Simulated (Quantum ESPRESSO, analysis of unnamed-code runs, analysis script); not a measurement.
# How much does a low cutoff cost V_O in Al2O3 (R-3c)? (Quantum ESPRESSO)

Aim: the levels and formation energies of V_O in Al2O3 (R-3c), first at a low plane-wave cutoff, which gives cheap structures, then at a higher one. The model is a cell of 80 host atoms with 1 O taken out.

Calculated with Quantum ESPRESSO 7.5; two cutoffs on one cell.

## Step 1: The structure

The cell holds 79 atoms: 32 Al and 47 O. Cell: a = 10.292 Å, b = 10.292 Å, c = 10.292 Å, α = 55.4°, β = 55.4°, γ = 55.4°. It derives from Al2O3 (space group R-3c). Nearest the centre at fractional (0.625, 0.278, 0.472): Al2 at 1.86 Å, Al41 at 1.86 Å, Al52 at 1.98 Å, Al53 at 1.98 Å, O79 at 2.53 Å, O16 at 2.53 Å, O57 at 2.63 Å, O18 at 2.63 Å.

Structure file:

```xyz
79
Lattice="4.7800 2.7597 8.6863 -4.7800 2.7597 8.6863 0.0000 -5.5194 8.6863" Properties=species:S:1:pos:R:3 pbc="T T T"
Al    0.0000    0.0000    8.4414
Al    0.0000    0.0000   11.1028
Al    0.0000    0.0000    1.9266
Al    0.0000    0.0000    4.5881
O     0.9290   -1.3799    5.4289
O     1.6595    0.1146    7.6005
O    -1.6595   -0.1146    5.4289
O     0.7305    1.4945    5.4289
O    -0.7305   -1.4945    7.6005
O    -0.9290    1.3799    7.6005
Al    0.0000   -2.7597   12.7845
Al    0.0000   -2.7597   15.4459
Al    0.0000   -2.7597    6.2698
Al    0.0000   -2.7597    8.9312
O     0.9290   -4.1396    9.7721
O     1.6595   -2.6451   11.9436
O    -1.6595   -2.8743    9.7721
O     0.7305   -1.2653    9.7721
O    -0.7305   -4.2542   11.9436
O    -0.9290   -1.3799   11.9436
Al   -2.3900    1.3799   12.7845
Al   -2.3900    1.3799   15.4459
Al   -2.3900    1.3799    6.2698
Al   -2.3900    1.3799    8.9312
O    -1.4610    0.0000    9.7721
O    -0.7305    1.4945   11.9436
O    -4.0495    1.2653    9.7721
O    -1.6595    2.8743    9.7721
O    -3.1205   -0.1146   11.9436
O    -3.3190    2.7597   11.9436
Al   -2.3900   -1.3799   17.1276
Al   -2.3900   -1.3799   19.7891
Al   -2.3900   -1.3799   10.6129
Al   -2.3900   -1.3799   13.2744
O    -1.4610   -2.7597   14.1152
O    -0.7305   -1.2653   16.2868
O    -4.0495   -1.4945   14.1152
O    -1.6595    0.1146   14.1152
O    -3.1205   -2.8743   16.2868
O    -3.3190    0.0000   16.2868
Al    2.3900    1.3799   12.7845
Al    2.3900    1.3799   15.4459
Al    2.3900    1.3799    6.2698
Al    2.3900    1.3799    8.9312
O     3.3190    0.0000    9.7721
O     4.0495    1.4945   11.9436
O     0.7305    1.2653    9.7721
O     3.1205    2.8743    9.7721
O     1.4610    2.7597   11.9436
Al    2.3900   -1.3799   17.1276
Al    2.3900   -1.3799   19.7891
Al    2.3900   -1.3799   10.6129
Al    2.3900   -1.3799   13.2744
O     3.3190   -2.7597   14.1152
O     4.0495   -1.2653   16.2868
O     0.7305   -1.4945   14.1152
O     3.1205    0.1146   14.1152
O     1.6595   -2.8743   16.2868
O     1.4610    0.0000   16.2868
Al    0.0000    2.7597   17.1276
Al    0.0000    2.7597   19.7891
Al    0.0000    2.7597   10.6129
Al    0.0000    2.7597   13.2744
O     0.9290    1.3799   14.1152
O     1.6595    2.8743   16.2868
O    -1.6595    2.6451   14.1152
O     0.7305    4.2542   14.1152
O    -0.7305    1.2653   16.2868
O    -0.9290    4.1396   16.2868
Al    0.0000    0.0000   21.4708
Al    0.0000    0.0000   24.1322
Al    0.0000    0.0000   14.9561
Al    0.0000    0.0000   17.6175
O     0.9290   -1.3799   18.4584
O     1.6595    0.1146   20.6299
O    -1.6595   -0.1146   18.4584
O     0.7305    1.4945   18.4584
O    -0.7305   -1.4945   20.6299
O    -0.9290    1.3799   20.6299
```

Known beforehand: the electronic dielectric constant, (3.30, 3.30, 3.26) along x, y and z, and the static one, (9.71, 9.71, 11.85) along x, y and z, from a response run on this crystal (DFPT, PBEsol, ph.x of Quantum ESPRESSO) at that run's own cell.

The cell's shortest repeat is 9.6 Å.

## Step 2: The charge states at 27 Ry

Each charge needs its own total energy at its own relaxed structure. The first state starts from small random displacements of the atoms near the defect, and the others from the structure of a charge already relaxed. A uniform background keeps charged cells neutral.

Method: Quantum ESPRESSO plane-wave DFT, PBEsol, GBRV 1.5 PBEsol potentials. One state in full; the table below says how the others differ.

File pw.in:

```
&CONTROL
  calculation = 'relax'
  prefix = 'pwscf'
  outdir = './tmp'
  pseudo_dir = './pseudo'
  tprnfor = .true.
  disk_io = 'low'
  nstep = 70
  forc_conv_thr = 0.0019
  etot_conv_thr = 0.0001
/
&SYSTEM
  ibrav = 0
  nat = 79
  ntyp = 2
  ecutwfc = 27
  ecutrho = 216
  nbnd = 192
  occupations = 'fixed'
  tot_charge = 2
  nosym = .true.
/
&ELECTRONS
  conv_thr = 8d-08
  electron_maxstep = 100
  mixing_beta = 0.5
/
&IONS
  ion_dynamics = 'bfgs'
/
ATOMIC_SPECIES
Al    26.9815 al_pbesol_v1.uspp.F.UPF
O     15.9990 o_pbesol_v1.2.uspp.F.UPF
CELL_PARAMETERS angstrom
   4.7799813494    2.7597235716    8.6862846280
  -4.7799813494    2.7597235716    8.6862846280
   0.0000000000   -5.5194471434    8.6862846280
ATOMIC_POSITIONS crystal
Al     0.3239341898    0.3239341898    0.3239341898
Al     0.4298176870    0.4199778863    0.4269452361
[... 13 atom lines left out ...]
O      0.4731061894    0.1205751157    0.7763776064
[... 1 atom line left out ...]
O      0.3778385961    0.2250528469    0.5274975239
[... 22 atom lines left out ...]
Al     0.8265627471    0.3182890365    0.3278037014
[... 3 atom lines left out ...]
O      0.7218283658    0.0293891263    0.3696034805
[... 1 atom line left out ...]
O      0.5288474154    0.3801107858    0.2170603353
[... 4 atom lines left out ...]
Al     0.5771146961    0.0712145730    0.5696726254
Al     0.6801947763    0.1734035101    0.6716734652
[... 2 atom lines left out ...]
O      0.5244475259    0.3718520384    0.7278780691
O      0.8735750632    0.2174687216    0.5293252144
[... 6 atom lines left out ...]
O      0.7226073925    0.5258370408    0.3804917258
[... 14 atom lines left out ...]
O      0.7733784350    0.9711860965    0.6253686035
K_POINTS crystal
1
0.25 0.25 0.25 1.0
```

File pp_potential.in:

```
&INPUTPP
  prefix = 'pwscf'
  outdir = './tmp'
  filplot = 'potential.dat'
  plot_num = 11
/
&PLOT
  nfile = 1
  filepp(1) = 'potential.dat'
  iflag = 3
  output_format = 6
  fileout = 'potential.cube'
/
```

The run is started by

```console
$ OMP_NUM_THREADS=1 mpirun -n 8 pw.x -in pw.in > pw.out
$ OMP_NUM_THREADS=1 mpirun -n 8 pp.x -in pp_potential.in > pp_potential.out
```

The program printed:

```text
[shortened: banners, details of potentials and solvers, and blank lines are left out]
     one sub-group per band group will be used
     scalapack distributed-memory algorithm (size of sub-group:  2*  2 procs)
     bravais-lattice index     =            0
     lattice parameter (alat)  =      19.4482  a.u.
     unit-cell volume          =    4639.5269 (a.u.)^3
     number of atoms/cell      =           79
     number of atomic types    =            2
     number of electrons       =       376.00
     number of Kohn-Sham states=          192
     kinetic-energy cutoff     =      27.0000  Ry
     charge density cutoff     =     216.0000  Ry
     scf convergence threshold =      8.0E-08
     mixing beta               =       0.5000
     number of iterations used =            8  plain     mixing
     energy convergence thresh.=      1.0E-04
     force convergence thresh. =      1.9E-03
     Exchange-correlation= SLA  PW   PSX  PSC
                           (   1   4  10   8   0   0   0)
[...]
total energy              =   -1738.89324097 Ry
     estimated scf accuracy    <          3.2E-09 Ry
     iteration #  6     ecut=    27.00 Ry     beta= 0.50
[...]
k = 0.0000 0.0000 0.2962 ( 10941 PWs)   bands (ev):
   -11.7188 -11.2194 -10.8673 -10.7957 -10.7178 -10.6971 -10.6482 -10.6363
[...]
highest occupied, lowest unoccupied level (ev):     7.3067   11.0072
!    total energy              =   -1738.89324097 Ry
     estimated scf accuracy    <          2.3E-10 Ry
[...]
convergence has been achieved in   6 iterations
     Forces acting on atoms (cartesian axes, Ry/au):
     atom    1 type  1   force =     0.00001094    0.00005841   -0.00018550
[...]
Total force =     0.005000     Total SCF correction =     0.000030
[...]
bfgs converged in  13 scf cycles and  12 bfgs steps
[...]
End of BFGS Geometry Optimization
     Final energy             =   -1738.8932409728 Ry
[...]
ATOMIC_POSITIONS (crystal)
Al               0.3217824467        0.3212948715        0.3210611801
[...]
JOB DONE.
```

Run time: 3.8 min. Hardware: 8 MPI ranks of Arm Neoverse V2, shared host; peak memory 1.8 GiB; 30 min of CPU time.

The runs, on 8 MPI ranks of Arm Neoverse V2, shared host:

```tsv
charge	moment held (μB)	k-points	occupations	outcome	force calls	largest force component (eV/Å)	time
+2	no spin	one point at (¼, ¼, ¼)	fixed	converged	13	0.027	3.8 min
0	no spin	one point at (¼, ¼, ¼)	fixed	converged	13	0.026	3.7 min
−1	1	one point at (¼, ¼, ¼)	fixed	converged	4	0.033	2.3 min
+1	1	one point at (¼, ¼, ¼)	fixed	converged	11	0.029	7 min
```

## Step 3: The charge states at 40 Ry

Each charge needs its own total energy at its own relaxed structure. These runs start from structures relaxed at a lower cutoff in the same cell. A uniform background keeps charged cells neutral.

Method: Quantum ESPRESSO plane-wave DFT, PBEsol, GBRV 1.5 PBEsol potentials. One state in full; the table below says how the others differ.

File pw.in:

```
&CONTROL
  calculation = 'relax'
  prefix = 'pwscf'
  outdir = './tmp'
  pseudo_dir = './pseudo'
  tprnfor = .true.
  disk_io = 'low'
  nstep = 70
  forc_conv_thr = 0.00097
  etot_conv_thr = 0.0001
/
&SYSTEM
  ibrav = 0
  nat = 79
  ntyp = 2
  ecutwfc = 40
  ecutrho = 324
  nbnd = 192
  occupations = 'fixed'
  tot_charge = 2
  nosym = .true.
/
&ELECTRONS
  conv_thr = 8d-08
  electron_maxstep = 100
  mixing_beta = 0.5
/
&IONS
  ion_dynamics = 'bfgs'
/
ATOMIC_SPECIES
Al    26.9815 al_pbesol_v1.uspp.F.UPF
O     15.9990 o_pbesol_v1.2.uspp.F.UPF
CELL_PARAMETERS angstrom
   4.7799813494    2.7597235716    8.6862846280
  -4.7799813494    2.7597235716    8.6862846280
   0.0000000000   -5.5194471434    8.6862846280
ATOMIC_POSITIONS crystal
Al     0.3217824467    0.3212948715    0.3210611801
Al     0.3961030184    0.4465857200    0.4181173530
[... 13 atom lines left out ...]
O      0.4792131199    0.1298311892    0.7644130478
[... 1 atom line left out ...]
O      0.3797599763    0.2254391934    0.5264580046
[... 22 atom lines left out ...]
Al     0.8543914737    0.3315262834    0.3030938179
[... 3 atom lines left out ...]
O      0.7177328662    0.0369945073    0.3782101124
[... 1 atom line left out ...]
O      0.5276508466    0.3756331195    0.2287572126
[... 4 atom lines left out ...]
Al     0.5675127917    0.0554849374    0.5845762140
Al     0.6828859823    0.1650802216    0.6941782453
[... 2 atom lines left out ...]
O      0.5327505693    0.3714798032    0.7125517379
O      0.8706492286    0.2232522367    0.5241867637
[... 6 atom lines left out ...]
O      0.7229326415    0.5210256567    0.3739251927
[... 14 atom lines left out ...]
O      0.7712427335    0.9852687354    0.6198120845
K_POINTS crystal
1
0.25 0.25 0.25 1.0
```

pp_potential.in is that of step 2.

The program printed:

```text
[shortened: banners, details of potentials and solvers, and blank lines are left out]
[banner, memory and clock lines left out]
     one sub-group per band group will be used
     bravais-lattice index     =            0
     lattice parameter (alat)  =      19.4482  a.u.
     unit-cell volume          =    4639.5269 (a.u.)^3
     number of atoms/cell      =           79
     number of atomic types    =            2
     number of electrons       =       376.00
     number of Kohn-Sham states=          192
     kinetic-energy cutoff     =      40.0000  Ry
     charge density cutoff     =     324.0000  Ry
     scf convergence threshold =      8.0E-08
     mixing beta               =       0.5000
     number of iterations used =            8  plain     mixing
     energy convergence thresh.=      1.0E-04
     force convergence thresh. =      9.7E-04
     Exchange-correlation= SLA  PW   PSX  PSC
                           (   1   4  10   8   0   0   0)
     nstep                     =           70
[...]
energy             new  =   -1740.1806052219 Ry
     new trust radius        =       0.0022438410 bohr
[...]
ATOMIC_POSITIONS (crystal)
Al               0.3217794103        0.3213008281        0.3210591198
[...]
Self-consistent Calculation
[...]
k = 0.0000 0.0000 0.2962 ( 19818 PWs)   bands (ev):
   -11.6723 -11.1705 -10.8158 -10.7435 -10.6658 -10.6451 -10.5956 -10.5840
[...]
highest occupied, lowest unoccupied level (ev):     7.2991   11.0001
!    total energy              =   -1740.18072041 Ry
[...]
convergence has been achieved in   6 iterations
     Forces acting on atoms (cartesian axes, Ry/au):
     atom    1 type  1   force =     0.00008964    0.00002617    0.00003796
[...]
Total force =     0.002919     Total SCF correction =     0.000028
[...]
bfgs converged in   3 scf cycles and   2 bfgs steps
[...]
End of BFGS Geometry Optimization
     Final energy             =   -1740.1807204139 Ry
[...]
ATOMIC_POSITIONS (crystal)
Al               0.3217874939        0.3212967153        0.3210630588
```

Elapsed: 83 s, on 8 MPI ranks; peak memory 2.3 GiB.

The runs, on 8 MPI ranks of Arm Neoverse V2, shared host:

```tsv
charge	moment held (μB)	k-points	occupations	outcome	force calls	largest force component (eV/Å)	time
+2	no spin	one point at (¼, ¼, ¼)	fixed	converged	3	0.017	83 s
0	no spin	one point at (¼, ¼, ¼)	fixed	converged	3	0.014	84 s
−1	1	one point at (¼, ¼, ¼)	fixed	converged	4	0.021	3.8 min
+1	1	one point at (¼, ¼, ¼)	fixed	converged	3	0.012	2.8 min
```

## Step 4: Corrections

A charged cell interacts with its periodic copies and the background. The energy of a point charge, screened by the host's static dielectric constant, removes the leading part. The potential at far atoms (Gaussian weight of 0.7 Å), less the host's and less the model's, gives a shift, which enters times the charge. Each cutoff has its own host run, band edges and elemental references.

The cutoff of 27 Ry, by state, in eV:

```tsv
charge	moment (μB)	energy over the host, electrons at the valence top	point-charge term	shift at far sites	its spread	correction
+2	0	437.253	0.908	-0.204	0.084	0.500
0	0	442.896	0.000	-0.109	0.017	0.000
−1	1	449.135	0.227	-0.029	0.022	0.257
+1	1	440.059	0.227	-0.158	0.035	0.069
```

The cutoff of 40 Ry, by state, in eV:

```tsv
charge	moment (μB)	energy over the host, electrons at the valence top	point-charge term	shift at far sites	its spread	correction
+2	0	437.642	0.908	-0.204	0.084	0.501
0	0	443.273	0.000	-0.107	0.017	0.000
−1	1	449.549	0.227	-0.030	0.023	0.257
+1	1	440.440	0.227	-0.157	0.036	0.070
```

## Step 5: Side by side

Gap and levels in eV, each from its own valence top; in brackets without the correction:

```tsv
cutoff	gap	(+2/+1)	(+1/0)	(0/−1)
27 Ry	5.941	2.375 (2.806)	2.768 (2.837)	6.495 (6.239)
40 Ry	5.988	2.368 (2.798)	2.763 (2.833)	6.532 (6.276)
```

Formation energies in eV, Fermi level at the valence top, the exchanged atoms taken from or given to their elements:

```tsv
charge	27 Ry	40 Ry	difference
+2	1.696	1.692	-0.004
+1	4.071	4.060	-0.011
0	6.839	6.823	-0.016
−1	13.334	13.356	0.022
```

## Step 6: Summary of results

| Quantity | Value |
| --- | --- |
| difference in the gap | 0.047 eV |
| largest difference in a level | 0.037 eV |
| largest difference in a formation energy | 0.022 eV |

**Reading.** The corrected levels differ by at most 0.037 eV, at (0/−1), the gaps by 0.047 eV and the formation energies by 0.022 eV. The cutoff of 27 Ry gives (+2/+1) at 2.37 and (+1/0) at 2.77 eV above the valence top, in a gap of 5.94 eV (charges −1 to +2 were run). The cutoff of 40 Ry gives (+2/+1) at 2.37 and (+1/0) at 2.76 eV above the valence top, in a gap of 5.99 eV (charges −1 to +2 were run). From the first structures the second relaxations gained at most 0.002 eV. The remarks that follow take the numbers of the cutoff of 40 Ry. Of the steps between neighbouring charges, (0/−1) (6.53 eV) lies outside the gap. Where such a step puts a carrier into a host band, it costs more at these k-points than at the band edge (no band-filling term is applied), and its value means little; where the carrier stays bound, the too small gap or a large relaxation puts the step outside. At charge −1 the highest filled level, taken at these k-points, reaches the height of the host's conduction bottom or passes it, so a bound state there is at best a resonance with the band. The potential shift scatters over the far sites; times the charge that is up to 0.17 eV, a measure of how far the corrections hold. Under Al-rich conditions the lowest formation energy of the charges run is negative for Fermi levels from 0.00 to 1.74 eV. The elemental reference is the O2 molecule, taken at 0 K, with no correction of the binding and no zero-point energy. Core time for the states listed: 2.2 h with the cutoff of 27 Ry, the first from displaced ideal sites and the others chained to it, 75 min with the cutoff of 40 Ry from relaxed ones, on shared hosts. Two cutoffs alone don't show that the higher one is converged. Limits: one k-point off the zone centre stands for the whole zone; PBEsol makes the gap too small and tends to spread out bound carriers.

[Logs are printed without paths, hosts, clocks, repeated set-up lines and the standing remarks that a program may print on its own settings, such as how far it seeks lower states.]

[Hosts, paths, dates, database ids (printed as entryN), source tags and the programs' standing remarks are cut or masked in the printed files.]

[Where a table of states has a column of steps, it counts the stored structures, which are thinned; the runs took as many ionic steps or more.]

[For some hosts the program warned that the k-mesh of the response run may be too coarse for force constants and the static dielectric constant; such warnings are not shown here.]
